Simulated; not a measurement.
# Collinear magnetic orders of TiClO

Does TiClO prefer parallel or opposed moments?

Method: PBE with U = 3 eV on Ti d; plane-wave spin-polarised DFT, collinear, default PAW files, self-consistent single point.

The database entry behind the starting cell differs from later determinations by our own check (old inner coordinates), so it need not match the best structure at ambient conditions.

### Step 1. The starting structure

It takes space group Pmmn (No. 59, orthorhombic). The conventional cell has a = 3.380 Å, b = 3.790 Å, c = 8.030 Å, α = 90.00°, β = 90.00°, γ = 90.00°. Ti has 4 O at 1.95 to 2.26 Å and 2 Cl at 2.32 Å nearest. Nearest to Cl lie 2 Ti at 2.32 Å. O has 4 Ti at 1.95 to 2.26 Å nearest. Farther neighbours and most contacts between anions are not listed.

### Step 2. Order 1, typed as ferro ++

The first start has every moment pointing the same way.

File input.yaml:

```yaml
crystal:
  lattice:
    - [3.38, 0.0, 0.0]
    - [0.0, 3.79, 0.0]
    - [0.0, 0.0, 8.03]
  atoms:
    - { symbol: Ti, position: [0.0, 0.5, 0.122], spin: 1.0 }
    - { symbol: Ti, position: [0.5, 0.0, 0.878], spin: 1.0 }
    - { symbol: Cl, position: [0.5, 0.5, 0.32] }
    - { symbol: Cl, position: [0.0, 0.0, 0.68] }
    - { symbol: O, position: [0.5, 0.5, 0.935] }
    - { symbol: O, position: [0.0, 0.0, 0.065] }
magnetization:
  spin_polarized: true
kpoints:
  mp_grid: { grid: [8, 6, 4] }
hamiltonian:
  xc: pbe
  hubbard: { sites: [{ species: Ti, l: d, u_eff: 3.0 }] }
scf:
  occupations: { method: fermi_dirac, width: 0.1 }
checkpoint:
  write: ground.run
  compress: false
  write_wavefunctions: false
  write_every: 100000
```

Command:

```bash
$ dft run input.yaml --threads 4 --pin off --max-ram 8192MiB --backend cpu --events-out ev --progress --plain --runs-dir out
```

Then come: run 2 (antiferro +−); run 3 (antiferro q=(1/2,1/2,0) +−+−); order 4, typed as antiferro q=(0,1/2,0) +−+−; order 5, typed as antiferro q=(1/2,0,0) +−+−; run 6 (antiferro q=(1/2,1/2,0) +−+−); start 7: antiferro +−; start 8: ferro ++; run 9 (antiferro q=(0,1/2,0) +−+−); ranking; against a Heisenberg model. Settings of the main run: cutoff 420 eV, 8×6×4 k-mesh, Fermi-Dirac occupations, smearing width 0.1 eV, start orbitals atoms.

**Question.** What will these runs give for the largest site moment in that state and next state?

Of the runs that finished, the antiferromagnetic state from the start «antiferro q=(1/2,0,0) +−+−» lies lowest, with moments up to 0.656 μB, 0.25 meV a magnetic atom below the next, another antiferromagnetic state. The two lowest states lie so close that the mesh, the functional or spin–orbit coupling could swap them. The moments on Ti change by no more than 4 % between the orders, so they keep their size.

```
lowest state found                : antiferromagnetic (started as antiferro q=(1/2,0,0) +−+−)
largest site moment in that state : 0.656 μB
net moment a cell in that state   : 0 μB
next state                        : antiferromagnetic, 0.253 meV a magnetic atom higher
```

The couplings rank the orders as the self-consistent runs do; the largest miss is 0.576 meV, on an order at 0.253 meV.

Wall times in the study that this comes from, which may hold more runs than are used here (PBE+U, spin-polarised, TiClO, cutoff 420 eV), all on 4 threads of Arm Neoverse V1, shared host:

| run | atoms | k-mesh | runs | wall time |
| --- | --- | --- | --- | --- |
| SCF | 6 | 8×6×4 | 4 | 15 to 64 s each |
| SCF | 12 | 5×6×3 | 2 | 14 to 20 s each |
| SCF | 12 | 8×3×4 | 2 | 22 s each |
| SCF | 12 | 4×6×4 | 1 | 25 s |
| SCF, exchange couplings and bands, from a saved state | 12 | 4×6×4 | 1 | 34 min |

Each time is that of one step. Some steps read the files of earlier runs, which need not all be listed here.

[Logs and program files are shortened in this print: banners, set-up blocks, solver, clock and traceback lines can be left out without a mark of their own.]

[Logs are printed without paths, hosts, clocks, repeated set-up lines and the standing remarks that a program may print on its own settings, such as how far it seeks lower states.]

[Hosts, paths, dates, database ids (printed as entryN), source tags and the programs' standing remarks are cut or masked in the printed files.]

[Where a cell is said to come from a database of computed structures, the database is the Materials Project.]
